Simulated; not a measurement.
# Collinear magnetic orders of KTiS2

Aim: find out whether KTiS2 carries moments, and which collinear order costs least.

Main program and level: unnamed code; LDA with U = 1.8 eV on Ti d; plane-wave spin-polarised DFT, collinear, default PAW files, self-consistent single point.

In doubt: warnings of the run leave room for a lower electronic state, so energies may not be the lowest and differences between runs may mislead.

## 1. The starting structure

It takes space group R-3m (No. 166, trigonal). Conventional cell: a = 3.663 Å, b = 3.663 Å, c = 21.891 Å, α = 90.00°, β = 90.00°, γ = 120.00°. Nearest to K lie 6 S at 3.10 Å. Nearest to Ti lie 6 S at 2.52 Å. S has 3 Ti at 2.52 Å and 3 K at 3.10 Å nearest. Farther neighbours and most contacts between anions are not listed.

## 2. Run 1 (ferro +)

The first start has every moment pointing the same way.

The input, input.yaml:

```yaml
crystal:
  lattice:
    - [1.8312779503, 1.0572888175, 7.2968701469]
    - [-1.8312779503, 1.0572888175, 7.2968701469]
    - [0.0, -2.1145776351, 7.2968701469]
  atoms:
    - { symbol: K, position: [0.5, 0.5, 0.5] }
    - { symbol: Ti, position: [0.0, 0.0, 0.0], spin: 1.0 }
    - { symbol: S, position: [0.729474, 0.729474, 0.729474] }
    - { symbol: S, position: [0.270526, 0.270526, 0.270526] }
magnetization:
  spin_polarized: true
kpoints:
  mp_grid: { grid: [10, 10, 10] }
hamiltonian:
  xc: lda
  hubbard: { sites: [{ species: Ti, l: d, u_eff: 1.8 }] }
scf:
  occupations: { method: fermi_dirac, width: 0.1 }
checkpoint:
  write: ground.run
  compress: false
  write_wavefunctions: false
  write_every: 100000
output:
  write_density: true
  write_potential: true
  elf: true
  volumetric_format: npy
```

The run is started by

```bash
dft run input.yaml --threads 2 --pin off --max-ram 5120MiB --backend cpu --events-out ev --progress --plain --runs-dir out
```

Numbers of over 12 decimals in the logs are rounded to 6 here.

The program printed:

```text
basis.fft_grid_basis auto: the FFT boxes are laid along the combinations [[1, -1, 0], [0, 1, 0], [0, -1, 1]] of the cell's own vectors, 3.663, 7.597 and 3.663 Å long. The dense box has 25×54×25 points. Along the cell's own vectors, as sized, it would have 54×54×54, 4.67 times as many. Of the 12 symmetry operations that the crystal satisfies within crystal.symmetry.tolerance (time reversal apart; of a slab, those that [...]
K: projections on atomic orbitals take those of the free atom [Ne] 3s2 3p6 4s1, of charge +0.00 (hamiltonian.pseudopotentials.projection_atoms); the dataset's partial waves leave at most 2.3e-7 of an orbital's norm unspanned inside its sphere
Ti: projections on atomic orbitals take those of the free atom [Ne] 3s2 3p6 3d2 4s2, of charge +0.00 (hamiltonian.pseudopotentials.projection_atoms); the dataset's partial waves leave at most 4.1e-7 of an orbital's norm unspanned inside its sphere
S: projections on atomic orbitals take those of the free atom [Ne] 3s2 3p4, of charge +0.00 (hamiltonian.pseudopotentials.projection_atoms); the dataset's partial waves leave at most 1.6e-7 of an orbital's norm unspanned inside its sphere
Engine: dft, aarch64-unknown-linux-gnu
Pseudopotentials: kind: paw
Pseudopotential: K, paw, valence charge 9, recommended cutoff 420 eV (normal), K.paw
Pseudopotential: Ti, paw, valence charge 12, recommended cutoff 420 eV (normal), Ti.paw
Pseudopotential: S, paw, valence charge 6, recommended cutoff 420 eV (normal), S.paw
Functional definition: SPW92
  exchange = slater_x
  correlation = pw_c
Crystal: 4 atoms, lattice volume = 84.769 Å³
Basis set: ecut = 420 eV, 1669 PW (Γ), FFT grids on a1−a2, a2, −a2+a3
Bands: 21, of which v1, the nominal top of the filled ones, is band 17 counted from 1 (16 counted from 0)
Symmetry: 12 space group operations
Space group: R-3m (ITA 166), of the structure as read, at distance tolerance 4.4e-5 Å
Magnetic group: BNS 166.97 (UNI 1327), of the structure as read, at distance tolerance 4.4e-5 Å
k-points: 116 of 1000
Non-local potential: K, projectors of the file, l = 0: 3, l = 1: 2, l = 2: 2
Non-local potential: Ti, projectors of the file, l = 0: 3, l = 1: 2, l = 2: 3, l = 3: 1
Non-local potential: S, projectors of the file, l = 0: 2, l = 1: 2, l = 2: 2
PAW form: soft (Blöchl's): semilocal exchange-correlation on the pseudo side does not see the compensation charge
PAW frozen core: K, regenerated for the run's functional, and the local potential with it (the file was generated under x = pbe(κ = 0.804, μ = 0.219515), c = pbe(β = 0.066725))
PAW frozen core: Ti, regenerated for the run's functional, and the local potential with it (the file was generated under x = pbe(κ = 0.804, μ = 0.219515), c = pbe(β = 0.066725))
PAW frozen core: S, regenerated for the run's functional, and the local potential with it (the file was generated under x = pbe(κ = 0.804, μ = 0.219515), c = pbe(β = 0.066725))
PAW one-centre angular grid: K, 110 points (default); XC on 64 Gauss nodes
PAW one-centre angular grid: Ti, 590 points (default); XC on 64 Gauss nodes
PAW one-centre angular grid: S, 110 points (default); XC on 64 Gauss nodes
Initial density: superposition of atomic densities (chi_scale 0.1, normalization cell, long waves kept (reshape's long-wave potential 0.24 eV rms))
Starting moments: Σ|m| = 1 μB on 1 of 4 sites
Initial wavefunctions: pseudopotential atomic-orbital guess
Functional: x = slater, c = lda
SCF iter   1: F=—  HF=-5691.493114 eV  |F-HF|=—  |Δ(HF+E_count)|=         —  Δρ=5.13e-2 (↑5.13e-2 ↓2.13e-2)  dr2=1.47e1  dr2_m=3.51e-1  M=0.363 μB ∫|m|=0.483 μB  β_m=0.30  ethr=3.10e-3  ⟨swp⟩=6.2  Hψ=25444  notcnv=0
preconditioner: auto → Kerker (q_TF=auto, 2.331 Å⁻¹)  [metal: Δε(μ)=0.008 eV  Ē_g=10.816 eV  σ=0.100 eV  W_gap=0.02  n_scr=22 (ndim 8)  ℏωp=19.3 eV  f_vac=0.000  D(μ)=1.86/eV (n_scr^D=4)]
spin=Collinear: Kerker preconditioning applied to the charge; magnetization (m = ρ↑ − ρ↓) channel mixes plain (no charge-response kernel on spin).
SCF iter   2: F=—  HF=-5690.323263 eV  |F-HF|=—  |Δ(HF+E_count)|=    1.17e0  Δρ=1.79e-2 (↑1.79e-2 ↓1.48e-2)  dr2=3.72e0  dr2_m=4.44e-2  M=0.709 μB ∫|m|=0.815 μB  β_m=0.30  ethr=3.10e-3  ⟨swp⟩=3.5  Hψ=12170  notcnv=0  defer=2
SCF iter   3: F=—  HF=-5689.941775 eV  |F-HF|=—  |Δ(HF+E_count)|=   3.81e-1  Δρ=1.03e-2 (↑9.58e-3 ↓1.03e-2)  dr2=1.13e0  dr2_m=1.30e-2  M=0.853 μB ∫|m|=0.969 μB  β_m=1.00  ethr=3.10e-3  ⟨swp⟩=3.5  Hψ=10105  notcnv=0
SCF iter   4: F=—  HF=-5689.711080 eV  |F-HF|=—  |Δ(HF+E_count)|=   2.31e-1  Δρ=5.93e-3 (↑5.71e-3 ↓5.93e-3)  dr2=1.07e-1  dr2_m=2.41e-3  M=0.940 μB ∫|m|=1.065 μB  β_m=1.00  ethr=3.10e-3  ⟨swp⟩=3.3  Hψ=10978  notcnv=0
SCF iter   5: F=—  HF=-5689.714487 eV  |F-HF|=—  |Δ(HF+E_count)|=   3.41e-3  Δρ=4.00e-3 (↑4.00e-3 ↓2.77e-3)  dr2=6.97e-2  dr2_m=1.54e-3  M=0.972 μB ∫|m|=1.121 μB  β_m=1.00  ethr=3.25e-4  ⟨swp⟩=3.2  Hψ=9803  notcnv=0
SCF iter   6: F=—  HF=-5689.701179 eV  |F-HF|=—  |Δ(HF+E_count)|=   1.33e-2  Δρ=1.48e-3 (↑1.48e-3 ↓1.21e-3)  dr2=4.49e-3  dr2_m=1.27e-4  M=0.982 μB ∫|m|=1.137 μB  β_m=1.00  ethr=2.11e-4  ⟨swp⟩=2.2  Hψ=7916  notcnv=0
SCF iter   7: F=—  HF=-5689.709757 eV  |F-HF|=—  |Δ(HF+E_count)|=   8.58e-3  Δρ=1.20e-3 (↑1.20e-3 ↓7.16e-4)  dr2=4.52e-3  dr2_m=1.04e-4  M=0.987 μB ∫|m|=1.148 μB  β_m=0.30  ethr=1.36e-5  ⟨swp⟩=2.1  Hψ=6562  notcnv=0
Mixer restart at iter 7: flushing history
spin-set hold released at iteration 7 (site moments contracting): the magnetisation degrees of freedom join the quasi-Newton model from the next iteration; the mixer history was flushed
SCF iter   8: F=—  HF=-5689.713526 eV  |F-HF|=—  |Δ(HF+E_count)|=   3.77e-3  Δρ=1.12e-3 (↑1.12e-3 ↓5.50e-4)  dr2=3.17e-3  dr2_m=1.49e-4  M=0.990 μB ∫|m|=1.152 μB  β_m=0.65  ethr=1.36e-5  ⟨swp⟩=1.0  Hψ=5240  notcnv=0
SCF iter   9: F=—  HF=-5689.719254 eV  |F-HF|=—  |Δ(HF+E_count)|=   5.73e-3  Δρ=1.36e-3 (↑1.36e-3 ↓2.37e-4)  dr2=1.34e-3  dr2_m=3.68e-4  M=0.995 μB ∫|m|=1.165 μB  β_m=0.82  ethr=9.59e-6  ⟨swp⟩=2.4  Hψ=8433  notcnv=0
[...]
SCF iter  17: F=—  HF=-5689.714974 eV  |F-HF|=—  |Δ(HF+E_count)|=   8.92e-6  Δρ=1.83e-5 (↑1.83e-5 ↓2.26e-6)  dr2=1.29e-7  dr2_m=6.36e-8  M=0.994 μB ∫|m|=1.155 μB  β_m=1.00  ethr=2.22e-9  ⟨swp⟩=2.7  Hψ=9372  notcnv=0
SCF iter  18: F=-5689.714972 eV  HF=-5689.714972 eV  |F-HF|=1.05e-8  |Δ(HF+E_count)|=   1.43e-6  Δρ=5.82e-6 (↑5.82e-6 ↓1.08e-6)  dr2=1.90e-8  dr2_m=6.05e-9  M=0.993 μB ∫|m|=1.155 μB  ethr=3.03e-10  ⟨swp⟩=5.2  Hψ=21371  notcnv=0
SCF 1 converged in 18 iterations: F = -5689.714972 eV  dr2 = 1.90e-8
  greatest PAW one-centre occupation: 0.999 electrons in one spin orbital (limit 2), on the Ti atom at site 1 (counted from 0), in its partial waves of l = 0
Following the negative reading down, search 1: the free energy F (with its fill's electron-count term) along its direction. At the converged state itself: F - F(close) = -8.185e-12 eV
  point 1 (+, 4.0e-4 eV away): F - F(close) = -1.836e-5 eV
  point 2 (+, 1.6e-3 eV away): F - F(close) = -7.135e-5 eV
  point 3 (+, 6.4e-3 eV away): F - F(close) = -2.102e-4 eV
  point 4 (+, 2.6e-2 eV away): F - F(close) = -1.641e-4 eV
  point 5 (-, 4.0e-4 eV away): F - F(close) = -3.282e-5 eV
  point 6 (-, 1.6e-3 eV away): F - F(close) = -1.340e-4 eV
  point 7 (-, 6.4e-3 eV away): F - F(close) = -5.949e-4 eV
  point 8 (-, 2.6e-2 eV away): F - F(close) = -2.820e-3 eV
  point 9 (-, 1.0e-1 eV away): F - F(close) = -1.258e-2 eV
  point 10 (-, 4.1e-1 eV away): F - F(close) = -3.561e-2 eV
  point 11 (-, 1.6e0 eV away): F - F(close) = -1.502e-2 eV
Initial density: handed on by an earlier stage of this run
Starting moments: Σ|m| = 1 μB on 1 of 4 sites; this step starts from the density that it was given
Initial wavefunctions: those handed on with the density
iter 1 solved again at ethr=5.37e-6 eV; its pass at ethr=3.10e-3 eV (dr2=1.77e-3 eV) is discarded
SCF iter   1: F=—  HF=-5689.752409 eV  |F-HF|=—  |Δ(HF+E_count)|=         —  Δρ=1.08e-3 (↑1.08e-3 ↓5.19e-4)  dr2=1.81e-3  dr2_m=2.59e-4  M=0.996 μB ∫|m|=1.154 μB  β_m=0.30  ethr=5.37e-6  ⟨swp⟩=2.0  Hψ=24217  notcnv=0
preconditioner: auto → Kerker (q_TF=auto, 2.331 Å⁻¹)  [metal: Δε(μ)=0.183 eV  Ē_g=9.506 eV  σ=0.100 eV  W_gap=0.41  n_scr=22 (ndim 8)  ℏωp=19.3 eV  f_vac=0.015  D(μ)=0.44/eV (n_scr^D=2)]
spin=Collinear: Kerker preconditioning applied to the charge; magnetization (m = ρ↑ − ρ↓) channel mixes plain (no charge-response kernel on spin).
SCF iter   2: F=—  HF=-5689.752715 eV  |F-HF|=—  |Δ(HF+E_count)|=   3.06e-4  Δρ=9.71e-4 (↑9.71e-4 ↓3.15e-4)  dr2=6.82e-4  dr2_m=2.15e-4  M=0.996 μB ∫|m|=1.151 μB  β_m=0.62  ethr=5.37e-6  ⟨swp⟩=1.1  Hψ=4884  notcnv=0
SCF iter   3: F=—  HF=-5689.753987 eV  |F-HF|=—  |Δ(HF+E_count)|=   1.27e-3  Δρ=7.02e-4 (↑7.02e-4 ↓1.94e-4)  dr2=3.20e-4  dr2_m=9.21e-5  M=0.996 μB ∫|m|=1.145 μB  β_m=0.62  ethr=2.07e-6  ⟨swp⟩=2.2  Hψ=7677  notcnv=0
SCF iter   4: F=—  HF=-5689.754603 eV  |F-HF|=—  |Δ(HF+E_count)|=   6.16e-4  Δρ=2.37e-4 (↑2.37e-4 ↓7.75e-5)  dr2=8.54e-5  dr2_m=6.92e-6  M=0.996 μB ∫|m|=1.138 μB  β_m=0.76  ethr=9.68e-7  ⟨swp⟩=2.1  Hψ=8786  notcnv=0
SCF iter   5: F=—  HF=-5689.754632 eV  |F-HF|=—  |Δ(HF+E_count)|=   2.92e-5  Δρ=3.76e-5 (↑3.76e-5 ↓2.48e-5)  dr2=5.56e-6  dr2_m=1.09e-7  M=0.996 μB ∫|m|=1.136 μB  β_m=0.88  ethr=2.59e-7  ⟨swp⟩=2.3  Hψ=7963  notcnv=0
SCF iter   6: F=—  HF=-5689.754632 eV  |F-HF|=—  |Δ(HF+E_count)|=   6.50e-7  Δρ=1.04e-5 (↑1.04e-5 ↓5.85e-6)  dr2=3.05e-7  dr2_m=1.70e-8  M=0.996 μB ∫|m|=1.136 μB  β_m=0.94  ethr=1.69e-8  ⟨swp⟩=2.0  Hψ=6278  notcnv=0
SCF iter   7: F=-5689.754632 eV  HF=-5689.754632 eV  |F-HF|=7.67e-8  |Δ(HF+E_count)|=   8.59e-8  Δρ=3.70e-6 (↑3.70e-6 ↓2.49e-6)  dr2=9.12e-8  dr2_m=7.22e-10  M=0.996 μB ∫|m|=1.136 μB  ethr=3.03e-10  ⟨swp⟩=3.5  Hψ=13211  notcnv=0
SCF 2 converged in 7 iterations: F = -5689.754632 eV  dr2 = 9.12e-8
The result is that of the SCF that stage 1 started: 0.040 eV lower in free energy than the state whose close was followed first; 18 iterations were spent on what was left
SCF converged after 7 iterations
Magnetization: 0.9958 μB (16.9979 up, 16.0021 down)
Absolute magnetization: 1.1355 μB (∫|ρ↑−ρ↓|, with the PAW one-centre terms)
Spin contamination: 0.0120 ħ² per cell (⟨S²⟩ above its minimum at these occupations)
Per-site moments (μB) at R_I (Å): [(0.00468927, 1.280774), (0.790980, 1.040430), (-0.021286, 1.040430), (-0.021286, 1.040430)]
Free energy (F): -5689.754632 eV
Harris-Foulkes:  -5689.754632 eV  (|F-HF|=7.67e-8)
Internal energy: -5689.741174 eV  (E = F + TS)
E sigma→0 (E₀):  -5689.747903 eV
Entropy (-TS):   -0.013457 eV (-3.364 meV/atom)
Fermi energy:    8.097726 eV
--- Per-component energies (eV) ---
  E_band       = -293.975475
  E_kinetic    = 740.425664
  E_local      = -1984.157028  (includes V_loc(G=0)·N_el)
  E_nonlocal   = 85.705975
  E_hartree    = 769.022161
  E_xc         = -423.537899
  E_vxc        = -462.459128  (∫ρ·V_xc dr)
  E_hubbard    = 1.339861  (on-site DFT+U / exact-exchange correction)
  E_vhub       = 0.306346  (the Hubbard potential's part of the band-sum identity)
  E_paw        = -2878.651899  (= ΣΔE_a)
  E_vpaw       = -211.852179  (= ΣTr[D̂ρ^β])
  E_aug_tail   = 0.000097  (compensation charges beyond the density's cutoff)
  E_ewald      = -2000.777953
  E_core_change = 0.889845  (= ΣΔE_core)
  E_smearing   = -0.013457  (= −TS)
  E_closure    = -0.000000  (closes the sum)
  Σ components = -5689.754632   (vs F -5689.754632, Δ=0.00e0)
--- Band table (eV; the first three rows and the last of 232) ---
  k-point 0 ↑: bands = [... 13 lower, 6.0932, 6.7869, 6.7869, 7.5488, 8.2348, 8.2348, 10.0747, 10.3486]
  k-point 1 ↑: bands = [... 13 lower, 6.0898, 6.1796, 6.5366, 7.6379, 8.3582, 8.4548, 10.0545, 10.3102]
  k-point 2 ↑: bands = [... 13 lower, 4.9317, 6.0899, 6.1393, 7.6321, 8.5570, 8.7629, 9.7702, 10.2972]
  k-point 115 ↓: bands = [... 13 lower, 5.1178, 6.6951, 6.6951, 8.9570, 8.9570, 10.0040, 10.5965, 10.9307]
Occupation matrices written to <dir>
```

Elapsed: 2.2 min, on 2 threads of Arm Neoverse N1, shared host; peak memory 0.78 GiB; 4.3 min of CPU time.

The column dr2 measures how far the density is from self-consistency, as an energy; F and HF (Harris–Foulkes) agree once it is small.

Site moment by atom:

| atom | site moment (μB) |
| --- | --- |
| K1 | 0.005 |
| Ti2 | 0.791 |
| S3 | -0.021 |
| S4 | -0.021 |

The run ends ferromagnetic, with moments up to 0.791 μB.

Spin density in the ac plane of the conventional cell at fractional y = 0.000, with atoms of K and Ti and S within 0.2 Å of it.

Ten even steps from '0' (-0.01 e/Å³) to '9' (0.73 e/Å³), each cell a mean:
```
85100000000026
00000000000000
00000000000000
00000000000000
00000000000000
00000000000000
00000000000000
00000000000000
00000000000000
00000000000000
00000000000000
00000000000000
00000000000000
00000000000000
00000000000000
00000000000000
00000000000000
00000000000000
00000000000000
00000000000000
00000000000000
00000000000000
11000000000001
95100000000127
```
Columns run along a (3.7 Å), rows up along c (21.9 Å), edges of the conventional cell, whose origin can differ from the input's. Atoms in or near the plane, at fractional coordinates: K at (0.00, 0.50), Ti at (0.00, 0.00), S at (0.00, 0.73), S at (0.00, 0.27).

Valence density in the ac plane of the conventional cell at fractional y = 0.000, with atoms of K and Ti and S within 0.2 Å of it. It is the smooth field of the valence electrons, not physical close to the nuclei.

Ten steps, logarithmic in the rise over the least value, from '0' (0.02 × 1e0 e/Å³) to '9' (6.70 × 1e0 e/Å³), each cell a mean:
```
98643233323579
22222333332222
00011222211000
00001223211000
11111122211111
55432110123455
45654211234565
44433222223344
11122333332111
00122344332110
32211122211122
88752100013578
87642100013577
11111222221111
00122344432110
11122333322111
55443222223455
45654211234565
44432110112344
10011222211000
00001222211000
00011222221100
32223334332223
99753222223589
```
Columns run along a (3.7 Å), rows up along c (21.9 Å), edges of the conventional cell, whose origin can differ from the input's. Atoms in or near the plane, at fractional coordinates: K at (0.00, 0.50), Ti at (0.00, 0.00), S at (0.00, 0.73), S at (0.00, 0.27).

(Continued in part 2 of 2.)

[Logs and program files are shortened in this print: banners, set-up blocks, solver, clock and traceback lines can be left out without a mark of their own.]

[Logs are printed without paths, hosts, clocks, repeated set-up lines and the standing remarks that a program may print on its own settings, such as how far it seeks lower states.]

[Hosts, paths, dates, database ids (printed as entryN), source tags and the programs' standing remarks are cut or masked in the printed files.]

[Where a cell is said to come from a database of computed structures, the database is the Materials Project.]
